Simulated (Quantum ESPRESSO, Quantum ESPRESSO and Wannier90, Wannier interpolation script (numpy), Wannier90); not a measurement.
# MnSe: anisotropy of the anomalous Hall effect

The moments of MnSe are set along different axes. Does the Hall vector follow them, and does its size change?

Calculated with Quantum ESPRESSO and Wannier90; PBE, plane waves, spinors with spin–orbit coupling; Wannier interpolation.

The database entry behind the starting cell is an old determination (1938), so it need not match the best structure at ambient conditions.

### 1. The structure

Symmetry: F-43m, No. 216, cubic system. The conventional cell has a = 5.820 Å, b = 5.820 Å, c = 5.820 Å, α = 90.00°, β = 90.00°, γ = 90.00°. Mn has 4 Se at 2.52 Å nearest. Se has 4 Mn at 2.52 Å nearest. Farther neighbours and most contacts between anions are not listed.

As a file:

```cif
data_structure
_symmetry_space_group_name_H-M 'P 1'
_symmetry_Int_Tables_number 1
_cell_length_a 4.1154
_cell_length_b 4.1154
_cell_length_c 4.1154
_cell_angle_alpha 60.000
_cell_angle_beta 60.000
_cell_angle_gamma 60.000
_cell_volume 49.28
loop_
_atom_site_label
_atom_site_type_symbol
_atom_site_fract_x
_atom_site_fract_y
_atom_site_fract_z
_atom_site_occupancy
Mn1 Mn 0.00000 0.00000 0.00000 1
Se2 Se 0.25000 0.25000 0.25000 1
```

The cell is taken from the Crystallography Open Database. 

### 2. The state with spin–orbit coupling, Quantum ESPRESSO

Without spin–orbit coupling the anomalous Hall conductivity of a collinear magnet vanishes, so the run uses two-component states. It also sets the energy scale for the windows of the Wannier step. With the coupling on, the direction of the moments lowers the symmetry and decides which components may be finite.

Starting order: parallel moments, majority spin along (0.00, 1.00, 0.00).

File scf.in:

```
&control
  calculation = 'scf', prefix = 'w', outdir = './tmp', pseudo_dir = './pseudo'
/
&system
  ibrav = 0, nat = 2, ntyp = 2
  ecutwfc = 82
  occupations = 'smearing', smearing = 'fd', degauss = 0.003675
  nbnd = 41
  noncolin = .true., lspinorb = .true.
  starting_magnetization(1) = 0.450, angle1(1) = 90.0000, angle2(1) = 90.0000
/
&electrons
  conv_thr = 1e-09, mixing_beta = 0.4, mixing_mode = 'plain', electron_maxstep = 100
/
CELL_PARAMETERS angstrom
 0.00000000 2.91000000 2.91000000
 2.91000000 0.00000000 2.91000000
 2.91000000 2.91000000 0.00000000
ATOMIC_SPECIES
 Mn 1.0 Mn.upf
 Se 1.0 Se.upf
ATOMIC_POSITIONS crystal
 Mn 0.00000000 0.00000000 0.00000000
 Se 0.25000000 0.25000000 0.25000000
K_POINTS automatic
 6 6 6 0 0 0
```

On the command line:

```sh
> OMP_NUM_THREADS=1 mpirun -n 4 pw.x -nk 4 -in scf.in > scf.out
```

The program printed:

```text
[excerpt: banner, timings and solver notes left out]
Program PWSCF v.7.5 starts
     bravais-lattice index     =            0
     lattice parameter (alat)  =       7.7769  a.u.
     unit-cell volume          =     332.5872 (a.u.)^3
     number of atoms/cell      =            2
     number of atomic types    =            2
     number of electrons       =        31.00
     number of Kohn-Sham states=           41
[...]
Called by *egterg:
     Called by h_psi:
                                        0.00s GPU  (     534 calls)
     General routines
     Parallel routines
=------------------------------------------------------------------------------=
   JOB DONE.
=------------------------------------------------------------------------------=
=------------------------------------------------------------------------------=
   JOB DONE.
=------------------------------------------------------------------------------=
[key lines of the parts left out:]
total magnetization       =     0.00     4.93     0.00 Bohr mag/cell
!    total energy              =    -460.29398177 Ry
the Fermi energy is     8.6345 ev
convergence has been achieved in  10 iterations
```

The job ended after 86 s (4 MPI ranks of Arm Neoverse V1, shared host; 5.7 min of CPU time).

Numbers from this step:

* Fermi energy: 8.634 eV
* magnetization: 0, 4.93, 0 μB
* absolute magnetization: 4.93 μB

The run ends ferromagnetic, in the typed pattern.

### 3. Non-self-consistent run

This interface needs every point of a uniform mesh, without symmetry, and many empty states for the outer window.

File nscf.in:

```
&control
  calculation = 'nscf', prefix = 'w', outdir = './tmp', pseudo_dir = './pseudo', verbosity = 'low'
/
&system
  ibrav = 0, nat = 2, ntyp = 2
  ecutwfc = 82
  occupations = 'smearing', smearing = 'fd', degauss = 0.003675
  nbnd = 50
  noncolin = .true., lspinorb = .true.
  starting_magnetization(1) = 0.450, angle1(1) = 90.0000, angle2(1) = 90.0000
  nosym = .true., noinv = .true.
/
&electrons
  conv_thr = 1e-09, mixing_beta = 0.4, mixing_mode = 'plain', electron_maxstep = 100, diago_full_acc = .true.
/
CELL_PARAMETERS angstrom
 0.00000000 2.91000000 2.91000000
 2.91000000 0.00000000 2.91000000
 2.91000000 2.91000000 0.00000000
ATOMIC_SPECIES
 Mn 1.0 Mn.upf
 Se 1.0 Se.upf
ATOMIC_POSITIONS crystal
 Mn 0.00000000 0.00000000 0.00000000
 Se 0.25000000 0.25000000 0.25000000
K_POINTS crystal
64
 0.0000000000 0.0000000000 0.0000000000 0.01562500
 0.0000000000 0.0000000000 0.2500000000 0.01562500
 0.0000000000 0.0000000000 0.5000000000 0.01562500
 ... (the rest of the uniform mesh)
```

On the command line:

```sh
> OMP_NUM_THREADS=1 mpirun -n 4 pw.x -nk 4 -in nscf.in > nscf.out
```

The program printed:

```text
[excerpt: banner, timings and solver notes left out]
[banner, memory and clock lines left out]
     bravais-lattice index     =            0
     lattice parameter (alat)  =       7.7769  a.u.
     unit-cell volume          =     332.5872 (a.u.)^3
     number of atoms/cell      =            2
     number of atomic types    =            2
     number of electrons       =        31.00
     number of Kohn-Sham states=           50
     kinetic-energy cutoff     =      82.0000  Ry
     charge density cutoff     =     328.0000  Ry
[...]
-37.5768 -37.2242  -5.0748  -4.8639   3.4213   3.9363   3.9727   4.4810
     5.1797   5.1975   5.5965   5.7078   6.6578   8.2735   8.3635   9.3847
     9.4017  10.2323  10.8933  11.1625  11.1880  11.8434  14.2883  14.5885
    14.6243  15.0936  15.6782  15.7078  18.0787  18.0875  18.3779  19.0069
    19.0165  19.2848
     the Fermi energy is     8.6307 ev
     (compare with:     8.6345 eV, computed in scf)
     XML data file, pseudopotentials, collected wavefunctions
                                        0.00s GPU  (     713 calls)
                                        0.00s GPU  (     713 calls)
```

The job ended after 1.9 min (4 MPI ranks).

### 4. The interface to Wannier90

Overlaps between neighbouring points give spreads and the position operator; the spin matrices serve the spin current.

File pw2wan.in:

```
&inputpp
  outdir = './tmp', prefix = 'w', seedname = 'w'
  write_mmn = .true., write_amn = .true., write_spn = .true., spn_formatted = .true.
/
```

On the command line:

```sh
> OMP_NUM_THREADS=1 mpirun -n 4 pw2wannier90.x -in pw2wan.in > pw2wannier90.out
```

The program printed:

```text
[excerpt: banner, timings and solver notes left out]
[banner, memory and clock lines left out]
     Reading nscf_save data
     ./tmp/w.save/
     IMPORTANT: XC functional enforced from input :
     Exchange-correlation= PBE
                           (   1   4   3   4   0   0   0)
     Any further DFT definition will be discarded
     Please, verify this is what you really want
     Reading collected, re-writing distributed wavefunctions
      Spin CASE ( non-collinear )
  Wannier mode is: standalone
  -----------------
  *** Reading nnkp
  -----------------
[...]
0.000000    0.000000    0.000000  2  1  1    1.000000
[... cut ...]
  *** Compute  A projections
  Number of local k points =       64
  AMN calculated
  ---------------
  *** Compute  M
  ---------------
  Number of local k points =       64
  MMN calculated
  ------------------
  *** Compute  Spin
  ------------------
  Number of local k points =       64
  SPIN calculated
  *** Orbital terms are not computed
  *** SHC terms are not computed
  ----------------
  *** Write bands
  ----------------
  *** Plot info is not printed
  *** Parity info is not printed
  ------------
  *** Stop pp
  ------------
     Internal routines:
     Internal routines:
```

Wall time 23 s (4 MPI ranks); 92 s of CPU time.

### 5. Wannier90

The subspace is chosen for smoothness across the zone with the frozen states kept; with no localisation steps the functions are the projections of the trial orbitals on that subspace.

File w.win:

```
num_wann = 20
num_bands = 32
exclude_bands = 1-18
dis_win_max = 19.23
dis_froz_max = 11.63
dis_num_iter = 100
dis_conv_tol = 1e-7
dis_mix_ratio = 0.8
num_iter = 0
conv_tol = 1e-6
conv_window = 4
num_print_cycles = 50
guiding_centres = true
spinors = true
spn_formatted = true
write_u_matrices = true
begin projections
f=0.000000,0.000000,0.000000:s;d
f=0.250000,0.250000,0.250000:s;p
end projections
begin unit_cell_cart
ang
 0.00000000 2.91000000 2.91000000
 2.91000000 0.00000000 2.91000000
 2.91000000 2.91000000 0.00000000
end unit_cell_cart
begin atoms_frac
Mn 0.00000000 0.00000000 0.00000000
Se 0.25000000 0.25000000 0.25000000
end atoms_frac
mp_grid = 4 4 4
begin kpoints
 0.0000000000 0.0000000000 0.0000000000
 0.0000000000 0.0000000000 0.2500000000
 0.0000000000 0.0000000000 0.5000000000
 ... (the rest of the uniform mesh)
end kpoints
```

On the command line:

```sh
> OMP_NUM_THREADS=1 mpirun -n 4 wannier90.x w > wannier90.out
```

The program printed:

```text
[excerpt: banners, tables of k-points and intermediate centres left out]
                                    SYSTEM
                                    ------
                              Lattice Vectors (Ang)
                    a_1     0.000000   2.910000   2.910000
                    a_2     2.910000   0.000000   2.910000
                    a_3     2.910000   2.910000   0.000000
                   Unit Cell Volume:      49.28434  (Ang^3)
                        Reciprocal-Space Vectors (Ang^-1)
                    b_1    -1.079585   1.079585   1.079585
[...]
 All done: wannier90 exiting
```

Wannier90's subspace iteration was stopped at its cap, which is common practice; the check of the interpolation is the first test of the model.

This step gave:

| Property | Result |
| --- | --- |
| gauge-invariant spread | 22.51 Å² |
| diagonal spread | 0.6079 Å² |
| off-diagonal spread | 10.15 Å² |
| total spread | 33.27 Å² |

Interpolated by postw90 (geninterp) along a path through the zone, the model misses the run's bands near the Fermi energy by 38 meV r.m.s. (293 meV at most).

### 6. Interpolation on dense meshes

Now the model is summed over the zone. Several meshes show the convergence; the finer ones use the symmetry of the state to skip equivalent points.

A script takes Wannier90's subspace and gauge as they are, with no iterations of its own, and reads the exact spin matrices. Pairs of states closer than 0.02 eV are damped in the spin and orbital sums (the key broadening serves the optics alone). Meshes are rounded to multiples of the Wannier mesh, and the results are averaged over the point group, which imposes its zeros and equalities. Vectors are given as (σ_yz, σ_zx, σ_xy). The axis is that of the majority spin, which the programs print as a positive magnetization (up less down electrons); the magnetic moment of electrons points against their spin, so papers that count along it give the other sign.

File berry.in:

```
seed = w
model = wannier90
reduce_mesh = true
fermi_energy = 8.63446
temperature = 300
threads = 4
electrons = 13
moments = 0.000 4.238 0.000  0.000 0.092 0.000
meshes = 28 28 28  64 64 64  92 92 92
outer_window = -5.56 19.23
frozen_window = -5.56 11.63
broadening = 0.2
plane = -0.5 -0.5 -0.0  1 0 0  0 1 0
plane_points = 61
node_window = 0.2
node_mesh = 14
```

On the command line:

```sh
> python berry.py berry.in
```

The program printed:

```text
Wannier interpolation of Berry-phase quantities

 bands 32, functions 20, k-points 64 (4 4 4), neighbours 8
 states in the outer window: 26 to 31; frozen: 18 to 19
 subspace: Omega_I = 22.5098 A^2 [...]; least singular value of the projections 2.66e-10; [...]; share on the trial orbitals 0.9310
 total spread 33.2659 A^2
   n      centre (A)                     spread (A^2)
   1   -0.6080   -0.2843   -0.2853     4.0723
   2    0.5994   -0.3214    0.3246     4.3052
   3    0.0012    0.0002    0.0021     0.8271
   4   -0.0011    0.0001   -0.0008     0.8353
   5    0.0016    0.0003    0.0009     0.8334
   6   -0.0014    0.0005   -0.0007     0.8367
[...]
sums are averaged over 8 operations of the point group (4 with time reversal)
 Fermi level of the model for 13 electrons at 300 K: 8.6469 eV (+12 meV from the typed one)
 model ready after 5 s

 anomalous Hall conductivity at the Fermi level (S/cm)
   mesh            T = 0: yz          zx          xy    |  T: yz          zx          xy       seconds   points summed
   28   28   28          0.0       -18.6         0.0  |         0.0       -36.7         0.0       4.8     21952
   64   64   64          0.0        -9.0         0.0  |         0.0       -28.5         0.0       8.1     37696
   92   92   92          0.0       -19.0         0.0  |         0.0       -30.7         0.0      22.7    106368
 mesh 28 28 28: spin Hall z:xy x:yz y:zx      39.6       0.3      -7.7; orbital     -88.7     -27.0     -52.4; Nernst   0.000   0.381   0.000
 mesh 64 64 64: spin Hall z:xy x:yz y:zx      41.2      -2.6     -10.6; orbital     -84.5     -23.2     -59.5; Nernst   0.000   0.358   0.000
 mesh 92 92 92: spin Hall z:xy x:yz y:zx      41.0      -2.1      -9.6; orbital     -84.7     -23.9     -58.8; Nernst   0.000   0.345   0.000
 largest part removed by the averaging on the shifted mesh 28 28 28 (noise of model and mesh): ahc 7, shc 11, ohc 28

 at the Fermi level, T = 300 K: states below 13.000, density of states 0.890 /eV a cell
 anomalous Nernst conductivity yz zx xy (A/(m K)):     0.000     0.345     0.000
 plasma energies xx yy zz (eV):    1.071    1.109    1.071
 spin moment of the model (muB):    0.000    4.946    0.000
 orbital moment about the atoms (muB):   0.0000   0.0192   0.0000
 spin Hall conductivity ((hbar/e) S/cm); rows current, columns field
   x         0.0        0.0        0.0
             0.0        0.0       -2.1
             0.0      -41.0        0.0
   y         0.0        0.0        9.6
             0.0        0.0        0.0
            -9.6        0.0        0.0
   z         0.0       41.0        0.0
             2.1        0.0        0.0
             0.0        0.0        0.0
 orbital (atom-centred) Hall conductivity ((hbar/e) S/cm); rows current, columns field
   x         0.0        0.0        0.0
             0.0        0.0      -23.9
             0.0       84.7        0.0
   y         0.0        0.0       58.8
             0.0        0.0        0.0
           -58.8        0.0        0.0
   z         0.0      -84.7        0.0
            23.9        0.0        0.0
             0.0        0.0        0.0
 Berry curvature dipole D_ab:  -0.0048   0.0000   0.0000   0.0000   0.0000   0.0000   0.0000   0.0000   0.0048

[...]
curvature map on 61 x 61 points: largest |Omega| x y z (A^2)      236.2      237.7      265.3

 touching points of neighbouring bands within 0.2 eV: 5 found (1 s; the search isn't exhaustive)
    k (fractional)              lower band  E-EF (eV)  Chern number
   0.0078  -0.0523  -0.0505       12       0.122       -1
   0.0020   0.0542   0.0704       12       0.102       -1
  -0.1289  -0.1122  -0.0176       12      -0.159       +1
   0.0375   0.0023   0.0368       11       0.071       -1
  -0.0345  -0.0022  -0.0368       11       0.079       +1

 done after 43 s
```

Elapsed: 43 s, on 4 threads; peak memory 0.15 GiB; 2.7 min of CPU time.

The model follows the run's bands within 1.5 eV of the Fermi energy to 38 meV r.m.s. and 293 meV at worst, inside the 50 and 400 meV that were set as limits.

On the meshes from coarse to fine the Hall conductivity along the spin axis at 300 K reads -37, -28 and -31 S/cm. The last step changes it by about 7 %.

On the meshes from coarse to fine the spin Hall component y:zx at 300 K reads -8, -11 and -10 (hbar/e) S/cm. The value is small, and the last step changes it by about 1.

T = 300 K, mesh [92, 92, 92]. Anomalous Hall conductivity, zx against shift of the Fermi energy, zero at the neutral filling:

shift of the Fermi energy (eV), anomalous Hall conductivity, zx (S/cm) and a bar from the least value:
```
    -1.50       -141 ###########
    -1.40       -155 ###########
    -1.30       -179 ##########
    -1.20       -215 #########
    -1.10       -284 #######
    -1.00       -377 ####
    -0.90       -378 ####
    -0.80       -174 ##########
    -0.65        -30 ##############
    -0.55         -6 ###############
    -0.45          6 ###############
    -0.35         11 ################
    -0.25          9 ################
    -0.15          1 ###############
    -0.05        -13 ###############
     0.00        -31 ##############
     0.05        -60 ##############
     0.15        -96 #############
     0.25        -82 #############
     0.35        -93 #############
     0.45       -148 ###########
     0.55       -285 #######
     0.65       -490 #
     0.80       -528 
     0.90        -12 ###############
     1.00        505 ##############################
     1.10        288 ########################
     1.20         74 #################
     1.30         50 #################
     1.40         95 ##################
     1.50        186 #####################
```

T = 300 K, mesh [92, 92, 92]. The spin Hall conductivity, y:zx by shift of the Fermi energy, zero at the neutral filling:

```
shift of the Fermi energy (eV)  spin Hall conductivity, y:zx ((hbar/e) S/cm)
                         -1.50                                          64.2
                         -1.35                                          75.1
                         -1.20                                           100
                         -1.05                                           148
                         -0.95                                           185
                         -0.80                                          75.3
                         -0.65                                           1.4
                         -0.50                                         -14.9
                         -0.35                                           -21
                         -0.20                                         -18.4
                         -0.05                                         -11.6
                          0.00                                          -9.6
                          0.05                                          -7.4
                          0.20                                         -22.5
                          0.35                                         -63.7
                          0.50                                          -116
                          0.65                                          -247
                          0.80                                          -212
                          0.95                                           144
                          1.05                                           178
                          1.20                                          23.1
                          1.35                                          11.3
                          1.50                                          80.4
```

### 7. Self-consistent run, Quantum ESPRESSO

The moments are set along another axis, and the chain is run anew.

Starting order: parallel moments, majority spin along (0.58, 0.58, -0.58).

Changes to scf.in since step 2:

```diff
@@ -9,3 +9,3 @@
   noncolin = .true., lspinorb = .true.
-  starting_magnetization(1) = 0.450, angle1(1) = 90.0000, angle2(1) = 90.0000
+  starting_magnetization(1) = 0.450, angle1(1) = 125.2644, angle2(1) = 45.0000
 /
```

On the command line:

```sh
> OMP_NUM_THREADS=1 mpirun -n 4 pw.x -nk 4 -in scf.in > scf.out
```

The program printed:

```text
[excerpt: banner, timings and solver notes left out]
[banner, memory and clock lines left out]
     bravais-lattice index     =            0
     lattice parameter (alat)  =       7.7769  a.u.
     unit-cell volume          =     332.5872 (a.u.)^3
     number of atoms/cell      =            2
     number of atomic types    =            2
     number of electrons       =        31.00
[...]
xc contribution           =     -85.17087645 Ry
     ewald contribution        =    -235.51549340 Ry
     total magnetization       =     2.85     2.85    -2.85 Bohr mag/cell
     absolute magnetization    =     4.93 Bohr mag/cell
     convergence has been achieved in  10 iterations
     XML data file, charge density, pseudopotentials, collected wavefunctions
                                        0.00s GPU  (     553 calls)
                                        0.00s GPU  (     553 calls)
[key lines of the parts left out:]
!    total energy              =    -460.29398139 Ry
the Fermi energy is     8.6342 ev
```

Wall time 88 s (4 MPI ranks).

Numbers from this step:

| Property | Result |
| --- | --- |
| Fermi energy | 8.634 eV |
| magnetization | 2.85, 2.85, -2.85 μB |
| absolute magnetization | 4.93 μB |

The run ends ferromagnetic, in the typed pattern.

(Part 1 of 2 ends here.)

[Logs and program files are shortened in this print: banners, set-up blocks, solver, clock and traceback lines can be left out without a mark of their own.]

[Logs are printed without paths, hosts, clocks, repeated set-up lines and the standing remarks that a program may print on its own settings, such as how far it seeks lower states.]

[Hosts, paths, dates, database ids (printed as entryN), source tags and the programs' standing remarks are cut or masked in the printed files.]

[Where a cell is said to come from a database of computed structures, the database is the Materials Project.]

[Lattice constants of own cells that a recipe calls measured were typed without a cited source.]
